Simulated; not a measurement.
# LiAu (Pm-3m): phonons and vibrational spectra

Aim: the vibrations of LiAu (Pm-3m), their spectra, and whether the structure is stable.

Calculated with an electronic-structure code; DFT PBEsol, scalar-relativistic, plane waves, PAW; PAW set soft_1.

## 1. The starting structure

The structure is cubic, space group Pm-3m (No. 221). The conventional cell has a = 3.084 Å, b = 3.084 Å, c = 3.084 Å, α = 90.00°, β = 90.00°, γ = 90.00°. Nearest to Li lie 8 Au at 2.67 Å. Au has 8 Li at 2.67 Å nearest. Farther neighbours are not listed.

## 2. Bringing the structure to rest

The cell and atoms are relaxed, since residual forces and stress would shift the frequencies.

Input file input.yaml:

```yaml
crystal:
  lattice:
    - [3.08394824, 0.0, 0.0]
    - [0.0, 3.08394824, 0.0]
    - [0.0, 0.0, 3.08394824]
  atoms:
    - { symbol: Li, position: [0.0, 0.0, 0.0] }
    - { symbol: Au, position: [0.5, 0.5, 0.5] }
kpoints:
  mp_grid: { grid: [14, 14, 14] }
hamiltonian:
  xc: pbesol
  pseudopotentials: { kind: paw, paw: { folder: soft_1 }, xc_functional: pbe }
scf:
  occupations: { method: gaussian, width: 0.1 }
output:
  forces: true
  stress: true
  eigenvalues: true
relax:
  adjacent_minimum: "off"
  f_tol: 0.005
  max_steps: 80
  cell: { stress_tol: 0.05 }
```

Command:

```
> dft run input.yaml --threads 4 --pin off --max-ram 10240MiB --backend cpu --events-out ev --progress --plain --runs-dir out
```

Numbers of over 12 decimals in the logs are rounded to 6 here.

The program printed:

```text
Engine: dft, x86_64-unknown-linux-gnu
Pseudopotentials: kind: paw
Pseudopotential: Li, paw, valence charge 3, recommended cutoff 420 eV (normal), soft_1/Li.paw
Pseudopotential: Au, paw, valence charge 19, recommended cutoff 420 eV (normal), soft_1/Au.paw
Functional definition: PBEsol
  exchange = pbesol_x
  correlation = pbesol_c
Crystal: 2 atoms, lattice volume = 29.331 Å³
Basis set: ecut = 420 eV, 587 PW (Γ), exchange–correlation on 48×48×48 points (8 copies of the dense FFT grid, shifted against one another)
Bands: 15, of which v1, the nominal top of the filled ones, is band 11 counted from 1 (10 counted from 0)
Symmetry: 48 space group operations
Space group: Pm-3m (ITA 221), of the structure as read, at distance tolerance 3.1e-5 Å
k-points: 120 of 2744
Non-local potential: Li, projectors of the file, l = 0: 3, l = 1: 2, l = 2: 1
Non-local potential: Au, projectors of the file, l = 0: 3, l = 1: 2, l = 2: 2, l = 3: 1
PAW form: soft (Blöchl's): semilocal exchange-correlation on the pseudo side does not see the compensation charge
PAW frozen core: Au, regenerated for the run's functional, and the local potential with it (the file was generated under x = pbe(κ = 0.804, μ = 0.219515), c = pbe(β = 0.066725))
PAW one-centre angular grid: Li, 110 points (default); XC on 64 Gauss nodes
PAW one-centre angular grid: Au, 590 points (default); XC on 64 Gauss nodes
Initial density: superposition of atomic densities (chi_scale 0.1, normalization cell, long waves kept (reshape's long-wave potential 0.00 eV rms))
Initial wavefunctions: pseudopotential atomic-orbital guess
Functional: x = pbesol(κ = 0.804, μ = 0.123457), c = pbesol(β = 0.046)
SCF iter   1: F=—  HF=-13214.203509 eV  |F-HF|=—  |Δ(HF+E_count)|=         —  Δρ=1.13e-1  dr2=5.42e0  ethr=3.10e-3  ⟨swp⟩=4.6  Hψ=8103  notcnv=0
preconditioner: auto → none  [metal: Δε(μ)=0.067 eV  Ē_g=10.015 eV  σ=0.100 eV  W_gap=0.36  n_scr=6 (ndim 8)  ℏωp=23.8 eV  f_vac=0.000  D(μ)=0.55/eV (n_scr^D=0)  sad-step TF]
SCF iter   2: F=—  HF=-13213.517438 eV  |F-HF|=—  |Δ(HF+E_count)|=   6.86e-1  Δρ=7.43e-2  dr2=2.55e0  ethr=3.10e-3  ⟨swp⟩=2.0  Hψ=3217  notcnv=0  defer=12
SCF iter   3: F=—  HF=-13212.854972 eV  |F-HF|=—  |Δ(HF+E_count)|=   6.62e-1  Δρ=1.13e-2  dr2=6.87e-2  ethr=3.10e-3  ⟨swp⟩=2.8  Hψ=3161  notcnv=0  defer=12
SCF iter   4: F=—  HF=-13212.839602 eV  |F-HF|=—  |Δ(HF+E_count)|=   1.54e-2  Δρ=1.60e-3  dr2=7.43e-4  ethr=3.12e-4  ⟨swp⟩=2.5  Hψ=3484  notcnv=0  defer=12
SCF iter   5: F=—  HF=-13212.839459 eV  |F-HF|=—  |Δ(HF+E_count)|=   1.43e-4  Δρ=2.93e-4  dr2=4.02e-5  ethr=3.38e-6  ⟨swp⟩=2.4  Hψ=2592  notcnv=0  defer=12
SCF iter   6: F=—  HF=-13212.839448 eV  |F-HF|=—  |Δ(HF+E_count)|=   1.12e-5  Δρ=4.75e-5  dr2=9.21e-7  ethr=1.83e-7  ⟨swp⟩=2.3  Hψ=2332  notcnv=0  defer=12
SCF iter   7: F=-13212.839447 eV  HF=-13212.839447 eV  |F-HF|=5.65e-9  |Δ(HF+E_count)|=   2.38e-7  Δρ=4.56e-6  dr2=6.24e-9  ethr=4.55e-10  ⟨swp⟩=5.8  Hψ=7998  notcnv=0
SCF 1 converged in 7 iterations: F = -13212.839447 eV  dr2 = 6.24e-9
  greatest PAW one-centre occupation: 1.000 electrons in one spin orbital (limit 2), on the Au atom at site 1 (counted from 0), in its partial waves of l = 0
relax step   1: F+E_penalty+E_count = -13212.83944736 eV  Δ(F+E_penalty+E_count) = +0.000e0 eV  max|allowed force component| = 1.225e-28 eV/Å  Δτ_max = 0.0000 Å  P = -1.746 GPa  Ω = 29.331 Å³  (7 SCF iters, dr2 threshold 1.00e-7 eV, accepted)
Crystal: 2 atoms, lattice volume = 28.358 Å³
Basis set: ecut = 420 eV, 515 PW (Γ), exchange–correlation on 48×48×48 points (8 copies of the dense FFT grid, shifted against one another)
Initial density: handed on by an earlier stage of this run
Initial wavefunctions: those handed on with the density
iter 1 solved again at ethr=4.20e-5 eV; its pass at ethr=3.10e-3 eV (dr2=9.23e-3 eV) is discarded
SCF iter   1: F=—  HF=-13212.846206 eV  |F-HF|=—  |Δ(HF+E_count)|=         —  Δρ=4.37e-3  dr2=8.40e-3  ethr=4.20e-5  ⟨swp⟩=1.0  Hψ=11073  notcnv=0
preconditioner: auto → none  [metal: Δε(μ)=0.026 eV  Ē_g=11.445 eV  σ=0.100 eV  W_gap=0.14  n_scr=6 (ndim 8)  ℏωp=24.2 eV  f_vac=0.000  D(μ)=0.48/eV (n_scr^D=0)]
SCF iter   2: F=—  HF=-13212.844477 eV  |F-HF|=—  |Δ(HF+E_count)|=   1.73e-3  Δρ=3.07e-3  dr2=2.32e-3  ethr=3.82e-5  ⟨swp⟩=2.0  Hψ=2522  notcnv=0
SCF iter   3: F=—  HF=-13212.843811 eV  |F-HF|=—  |Δ(HF+E_count)|=   6.66e-4  Δρ=7.47e-4  dr2=9.33e-5  ethr=1.05e-5  ⟨swp⟩=2.1  Hψ=2533  notcnv=0
SCF iter   4: F=—  HF=-13212.843777 eV  |F-HF|=—  |Δ(HF+E_count)|=   3.46e-5  Δρ=8.86e-5  dr2=6.50e-7  ethr=4.24e-7  ⟨swp⟩=2.5  Hψ=2973  notcnv=0
SCF iter   5: F=-13212.843777 eV  HF=-13212.843777 eV  |F-HF|=5.39e-9  |Δ(HF+E_count)|=   4.37e-7  Δρ=7.89e-6  dr2=8.22e-9  ethr=9.09e-10  ⟨swp⟩=5.5  Hψ=7983  notcnv=0
SCF 2 converged in 5 iterations: F = -13212.843777 eV  dr2 = 8.22e-9
relax step   2: F+E_penalty+E_count = -13212.84377722 eV  Δ(F+E_penalty+E_count) = -4.330e-3 eV  max|allowed force component| = 5.239e-30 eV/Å  Δτ_max = 0.0000 Å  P = +0.452 GPa  Ω = 28.358 Å³  energy of the carried Pulay correction = +1.605e-4 eV  (5 SCF iters, dr2 threshold 2.00e-7 eV, accepted)
Crystal: 2 atoms, lattice volume = 28.553 Å³
iter 1 solved again at ethr=1.20e-6 eV; its pass at ethr=3.10e-3 eV (dr2=2.65e-4 eV) is discarded
SCF iter   1: F=—  HF=-13212.844100 eV  |F-HF|=—  |Δ(HF+E_count)|=         —  Δρ=8.86e-4  dr2=3.50e-4  ethr=1.20e-6  ⟨swp⟩=2.1  Hψ=10150  notcnv=0
preconditioner: auto → none  [metal: Δε(μ)=0.057 eV  Ē_g=11.459 eV  σ=0.100 eV  W_gap=0.31  n_scr=6 (ndim 8)  ℏωp=24.1 eV  f_vac=0.000  D(μ)=0.51/eV (n_scr^D=0)]
SCF iter   2: F=—  HF=-13212.844031 eV  |F-HF|=—  |Δ(HF+E_count)|=   6.86e-5  Δρ=6.19e-4  dr2=9.40e-5  ethr=1.20e-6  ⟨swp⟩=2.0  Hψ=2518  notcnv=0
SCF iter   3: F=—  HF=-13212.844002 eV  |F-HF|=—  |Δ(HF+E_count)|=   2.87e-5  Δρ=1.53e-4  dr2=4.13e-6  ethr=4.27e-7  ⟨swp⟩=2.1  Hψ=2541  notcnv=0
SCF iter   4: F=-13212.844001 eV  HF=-13212.844001 eV  |F-HF|=1.29e-8  |Δ(HF+E_count)|=   1.43e-6  Δρ=1.94e-5  dr2=3.26e-8  ethr=9.09e-10  ⟨swp⟩=3.5  Hψ=8482  notcnv=0
SCF 3 converged in 4 iterations: F = -13212.844001 eV  dr2 = 3.26e-8
relax step   3: F+E_penalty+E_count = -13212.84400092 eV  Δ(F+E_penalty+E_count) = -2.237e-4 eV  max|allowed force component| = 4.232e-30 eV/Å  Δτ_max = 0.0000 Å  P = -0.027 GPa  Ω = 28.553 Å³  energy of the carried Pulay correction = +1.279e-4 eV  (4 SCF iters, dr2 threshold 2.00e-7 eV, accepted)
Initial wavefunctions: pseudopotential atomic-orbital guess (no wavefunctions were taken with the density)
iter 1 solved again at ethr=6.52e-9 eV; its pass at ethr=3.10e-3 eV (dr2=1.43e-6 eV) is discarded
SCF iter   1: F=—  HF=-13212.843866 eV  |F-HF|=—  |Δ(HF+E_count)|=         —  Δρ=4.92e-5  dr2=1.04e-7  ethr=6.52e-9  ⟨swp⟩=3.5  Hψ=13458  notcnv=0
preconditioner: auto → none  [metal: Δε(μ)=0.056 eV  Ē_g=11.447 eV  σ=0.100 eV  W_gap=0.30  n_scr=6 (ndim 8)  ℏωp=24.1 eV  f_vac=0.000  D(μ)=0.50/eV (n_scr^D=0)]
SCF iter   2: F=—  HF=-13212.843866 eV  |F-HF|=—  |Δ(HF+E_count)|=   6.75e-7  Δρ=2.43e-5  dr2=2.64e-8  ethr=4.71e-10  ⟨swp⟩=1.9  Hψ=3027  notcnv=0
SCF iter   3: F=—  HF=-13212.843866 eV  |F-HF|=—  |Δ(HF+E_count)|=   3.71e-8  Δρ=6.13e-6  dr2=1.33e-8  ethr=1.20e-10  ⟨swp⟩=2.0  Hψ=2508  notcnv=0
SCF iter   4: F=—  HF=-13212.843866 eV  |F-HF|=—  |Δ(HF+E_count)|=   3.48e-9  Δρ=9.77e-7  dr2=8.09e-11  ethr=6.03e-11  ⟨swp⟩=2.1  Hψ=2473  notcnv=0
SCF iter   5: F=-13212.843866 eV  HF=-13212.843866 eV  |F-HF|=1.82e-12  |Δ(HF+E_count)|=  6.55e-11  Δρ=9.13e-8  dr2=1.04e-12  ethr=1.00e-12  ⟨swp⟩=5.2  Hψ=7121  notcnv=0
SCF 4 converged in 5 iterations: F = -13212.843866 eV  dr2 = 1.04e-12
relax step   4: F+E_penalty+E_count = -13212.84386622 eV  Δ(F+E_penalty+E_count) = +1.347e-4 eV  max|allowed force component| = 2.145e-30 eV/Å  Δτ_max = 0.0000 Å  P = -0.025 GPa  Ω = 28.553 Å³  stress off target by 2.55e-2 GPa  SCF on the basis re-selected at this cell (its energy is not comparable with the rows above)  (5 SCF iters)
basis re-selected at this cell: Δ(F+E_penalty+E_count) = +1.347e-4 eV, ΔP = +0.001 GPa vs the last step (what re-selecting the basis moved, of the pressure what is left beyond the Pulay correction that the steps carried, after the strain that the cell walked since its last selection, with what the two solves' SCF thresholds leave and, on support functions, any second-order correction that the steps lacked; it is no m [...]
SCF converged after 5 iterations
Free energy (F): -13212.843866 eV
Harris-Foulkes:  -13212.843866 eV  (|F-HF|=1.82e-12)
Internal energy: -13212.841346 eV  (E = F + TS)
E sigma→0 (E₀):  -13212.842606 eV
Entropy (-TS):   -0.002520 eV (-1.260 meV/atom)
Fermi energy:    13.286232 eV
--- Per-component energies (eV) ---
  E_band       = -400.203057
  E_kinetic    = 595.956560
  E_local      = -2341.718081  (includes V_loc(G=0)·N_el)
  E_nonlocal   = 80.803364
  E_hartree    = 976.632407
  E_xc         = -223.712178
  E_vxc        = -273.528759  (∫ρ·V_xc dr)
  E_paw        = -9612.821400  (= ΣΔE_a)
  E_vpaw       = -414.982829  (= ΣTr[D̂ρ^β])
  E_aug_tail   = 0.001857  (compensation charges beyond the density's cutoff)
  E_ewald      = -2688.293402
  E_core_change = 0.309527  (= ΣΔE_core)
  E_smearing   = -0.002520  (= −TS)
  E_closure    = -0.000000  (closes the sum)
  Σ components = -13212.843866   (vs F -13212.843866, Δ=0.00e0)
--- Forces (eV/Å), atoms counted from 1 ---
  atom   1  Li     0.00000000     0.00000000    -0.00000000
  atom   2  Au    -0.00000000     0.00000000     0.00000000
  max |Σ_I F_I| component: 4.13e-30 eV/Å
--- Stress (GPa, compression-positive) ---
       -0.025463      -0.000000       0.000000
       -0.000000      -0.025463      -0.000000
        0.000000      -0.000000      -0.025463
  P = ⅓ Tr σ = -0.0255 GPa (-0.255 kbar)
--- Band table (eV; the first three rows and the last of 120) ---
  k-point 0: bands = [... 7 lower, 7.7027, 10.1710, 10.1710, 10.1710, 20.3923, 20.3923, 20.3923, 27.0180]
  k-point 1: bands = [... 7 lower, 7.7569, 10.1152, 10.1152, 10.1756, 19.9361, 20.5449, 20.5449, 26.8871]
  k-point 2: bands = [... 7 lower, 7.9333, 9.9639, 9.9639, 10.1883, 18.8469, 20.9864, 20.9864, 26.5335]
  k-point 119: bands = [... 7 lower, 7.7027, 11.0442, 11.0442, 17.7150, 17.7150, 17.7150, 18.8894, 21.4784]
--- Relaxed structure (3 steps of the walk, 3 accepted, 1 SCFs on fresh bases) ---
  F+E_penalty+E_count = -13212.84386622 eV   max|allowed force component| = 2.145e-30 eV/Å   (the final SCF, on the basis selected at the relaxed cell)
  cell:  # Å, volume = 28.5525 Å³
    - [3.056432, 0, 0.0]
    - [0, 3.056432, 0]
    - [0.0, 0, 3.056432]
  atoms:
    - { symbol: Li, position: [0, 0, 0] }
    - { symbol: Au, position: [0.5, 0.5, 0.5] }
```

It took 3 s on 4 threads of Intel Xeon Platinum 8488C (Sapphire Rapids), shared host; peak memory 0.42 GiB.

Relaxation path:

| step | energy less that of the first step (eV) | largest force component (eV/Å) | pressure (GPa) | volume (Å³) |
| --- | --- | --- | --- | --- |
| 1 | 0.0000 | 0.0000 | -1.75 | 29.33 |
| 2 | -0.0043 | 0.0000 | 0.45 | 28.36 |
| 3 | -0.0046 | 0.0000 | -0.03 | 28.55 |
| 4* | -0.0044 | 0.0000 | -0.03 | 28.55 |

Relaxation steps marked * repeat the geometry before them on a plane-wave basis chosen anew for their cell, so energy and pressure can jump there.

The run keeps the 48 symmetry operations that it works with, so distortions that break them were not tested.

| conventional cell, symmetrised | before | after | change |
| --- | --- | --- | --- |
| a (Å) | 3.084 | 3.056 | -0.9 % |
| b (Å) | 3.084 | 3.056 | -0.9 % |
| c (Å) | 3.084 | 3.056 | -0.9 % |
| volume (Å³/atom) | 14.67 | 14.28 | -2.7 % |

Final coordinates:

```
Li Au
1.0
     3.05643    0.00000    0.00000
     0.00000    3.05643    0.00000
     0.00000    0.00000    3.05643
Li Au
1 1
Direct
  0.00000 0.00000 0.00000
  0.50000 0.50000 0.50000
```

Numbers from this step:

```yaml
pressure: -0.02546 GPa
volume_per_atom: 14.28 Å³
gap_on_the_k_mesh: 0 eV
```

In this step the volume went from 14.67 to 14.28 Å³/atom.

## 3. Tight relaxation

Phonons need a cell at rest on their own settings, so the relaxation is repeated with tight tolerances on forces and stress on the k mesh and occupations of the first response run.

input.yaml, the sections that differ from step 2:

```yaml
crystal:
  lattice:
    - [3.056432467, 0.0, 0.0]
    - [0.0, 3.056432467, 0.0]
    - [0.0, 0.0, 3.056432467]
  atoms:
    - { symbol: Li, position: [0.0, 0.0, 0.0] }
    - { symbol: Au, position: [0.5, 0.5, 0.5] }
kpoints:
  mp_grid: { grid: [16, 16, 16] }
scf:
  occupations: { method: methfessel_paxton, width: 0.2 }
relax:
  adjacent_minimum: "off"
  f_tol: 0.001
  max_steps: 60
  cell: { stress_tol: 0.01 }
# hamiltonian, output: as in step 2
```

The program printed:

```text
[...]
Crystal: 2 atoms, lattice volume = 28.553 Å³
Basis set: ecut = 420 eV, 587 PW (Γ), exchange–correlation on 48×48×48 points (8 copies of the dense FFT grid, shifted against one another)
Bands: 15, of which v1, the nominal top of the filled ones, is band 11 counted from 1 (10 counted from 0)
Symmetry: 48 space group operations
[...]
k-points: 165 of 4096
[...]
k-point 164: bands = [... 7 lower, 7.6872, 11.0217, 11.0217, 17.6871, 17.6871, 17.6871, 18.8505, 21.4444]
--- Relaxed structure (3 steps of the walk, 3 accepted, 1 SCFs on fresh bases) ---
[...]
cell:  # Å, volume = 28.5946 Å³
    - [3.057934, 0, 0]
    - [0, 3.057934, 0]
    - [0, 0, 3.057934]
  atoms:
    - { symbol: Li, position: [0, 0, 0] }
    - { symbol: Au, position: [0.500000, 0.500000, 0.500000] }
[key lines of the parts left out:]
SCF converged after 5 iterations
Free energy (F): -13212.839551 eV
Fermi energy:    13.218616 eV
P = ⅓ Tr σ = -0.0003 GPa (-0.003 kbar)
```

Run time: 3.4 s. Hardware: 4 threads; peak memory 0.45 GiB; 12 s of CPU time.

Little changed from the start: no atom moved by 0.005 Å and no cell edge by 0.1 %.

This step gave:

```yaml
pressure: -2.95e-4 GPa
volume_per_atom: 14.30 Å³
```

The forces vanish by symmetry and the pressure is 0.000 GPa, within the tolerances set. The cell now holds 14.30 Å³/atom.

## 4. Linear response at the zone centre

The zone centre comes first: it holds the modes that light can see, as far as symmetry allows. No field response is asked, since the mesh shows no gap.

input.yaml, the sections that differ from step 3:

```yaml
crystal:
  lattice:
    - [3.0579341587, 0.0, 0.0]
    - [0.0, 3.0579341587, 0.0]
    - [0.0, 0.0, 3.0579341587]
  atoms:
    - { symbol: Li, position: [0.0, 0.0, 0.0] }
    - { symbol: Au, position: [0.5, 0.5, 0.5] }
output:
  eigenvalues: true
phonons:
  method: dfpt
# kpoints, hamiltonian, scf: as in step 3
# relax: removed
```

The program printed:

```text
[...]
Crystal: 2 atoms, lattice volume = 28.595 Å³
Basis set: ecut = 420 eV, 587 PW (Γ), exchange–correlation on 48×48×48 points (8 copies of the dense FFT grid, shifted against one another)
Bands: 15, of which v1, the nominal top of the filled ones, is band 11 counted from 1 (10 counted from 0)
Symmetry: 48 space group operations
k-points: 405 of 4096 (irreducible under 8 space group operations, time reversal used)
[...]
SCF iter   1: F=—  HF=-13214.237967 eV  |F-HF|=—  |Δ(HF+E_count)|=         —  Δρ=1.16e-1  dr2=5.56e0  ethr=3.10e-3  ⟨swp⟩=4.6  Hψ=26724  notcnv=0
[...]
SCF iter   8: F=-13212.839551 eV  HF=-13212.839551 eV  |F-HF|=0.00e0  |Δ(HF+E_count)|=   1.31e-9  S|Δr|=    0.00e0  Δρ=1.86e-7  dr2=7.75e-12  ethr=1.00e-12  ⟨swp⟩=5.0  Hψ=34038  notcnv=0
SCF 1 converged in 8 iterations: F = -13212.839551 eV  dr2 = 7.75e-12
[...]
DFPT response loops at Γ: preconditioner auto → Kerker (q_TF=auto, 2.612 Å⁻¹) (partly filled bands, converged f_vac=0.000); β = 1.00, the filter's whole step (`scf.mixing.beta` (0.50) is not read by the response loops under this deck's `scf.mixing.preconditioner`; to damp them name `kerker` or `kerker_dos`, under which they read `scf.mixing.beta`, and type it under 1.00, their step now; both keys bind the ground state too); Broyden in place of MSR1
SCF converged after 8 iterations
[...]
Free energy (F): -13212.839551 eV
[...]
Internal energy: -13212.838665 eV  (E = F + TS)
E sigma→0 (E₀):  -13212.839330 eV
Entropy (-TS):   -0.000887 eV (-0.443 meV/atom)
Fermi energy:    13.218617 eV
[...]
--- Band table (eV; the first three rows and the last of 405) ---
  k-point 0: bands = [... 7 lower, 7.6879, 10.1502, 10.1502, 10.1502, 20.3623, 20.3623, 20.3623, 26.9807]
  k-point 1: bands = [... 7 lower, 7.7291, 10.1073, 10.1073, 10.1537, 20.0072, 20.4793, 20.4793, 26.8804]
  k-point 2: bands = [... 7 lower, 7.8606, 9.9882, 9.9882, 10.1636, 19.1246, 20.8202, 20.8202, 26.6026]
  k-point 404: bands = [... 7 lower, 7.6872, 11.0217, 11.0217, 17.6871, 17.6871, 17.6871, 18.8505, 21.4444]
--- Phonons (Γ-DFPT): 2 representative perturbations + reference, on 405 of 4096 k-points (Σ response iterations 7) ---
  k mesh reduced under 8 symmetry operations, with k and −k counted as one. Each operation leaves every solved perturbation unchanged. A smaller set is not used because it would not reduce the number of displacements times k-points to solve
  ASR residual: 1.728e-4 → 0.000e0 eV/Å²; symmetrization residual: 2.660e-8 eV/Å²
  ASR residual per site (eV/Å²): 2.00e-5 1.73e-4
  Γ frequencies (cm⁻¹): 0.00 0.00 0.00 357.98 357.98 357.98
  non-analytic LO–TO correction: not included (Born effective charges unavailable; polar crystals: no LO–TO splitting at Γ)
```

Elapsed: 9.3 s, on 4 threads; peak memory 0.77 GiB; 33 s of CPU time.

Numbers from this step:

```
sum-rule residual before enforcement                    : 1.73e-4 eV/Å²
point group                                             : m-3m
highest optical mode at the zone centre (no LO-TO term) : 358.0 cm⁻¹
lowest optical zone-centre mode                         : 358.0 cm⁻¹
```

Patterns of degenerate modes are one choice out of their space. Modes at Γ, with each element's share of the kinetic energy:

| mode | frequency (cm⁻¹) | symmetry | Li % | Au % |
| --- | --- | --- | --- | --- |
| 1 | 0.0 | acoustic | 3 | 97 |
| 2 | 0.0 | acoustic | 3 | 97 |
| 3 | 0.0 | acoustic | 3 | 97 |
| 4 | 358.0 | T1u | 97 | 3 |
| 5 | 358.0 | T1u | 97 | 3 |
| 6 | 358.0 | T1u | 97 | 3 |

Displacements in mode 6 (358.0 cm⁻¹), the largest set to 1:
```
Li1  0.00  0.00  1.00
Au2  0.00  0.00 -0.04
```

Before it was imposed, the acoustic sum rule was missed by 1.7e-4 eV/Å². Small misses are needed for a sound result but don't prove that mesh and cutoff are converged. The lowest optical mode is real, 358 cm⁻¹.

(Part 1 of 2 ends here.)

[Logs are printed without paths, hosts, clocks, repeated set-up lines and the standing remarks that a program may print on its own settings, such as how far it seeks lower states.]

[Hosts, paths, dates, database ids (printed as entryN), source tags and the programs' standing remarks are cut or masked in the printed files.]
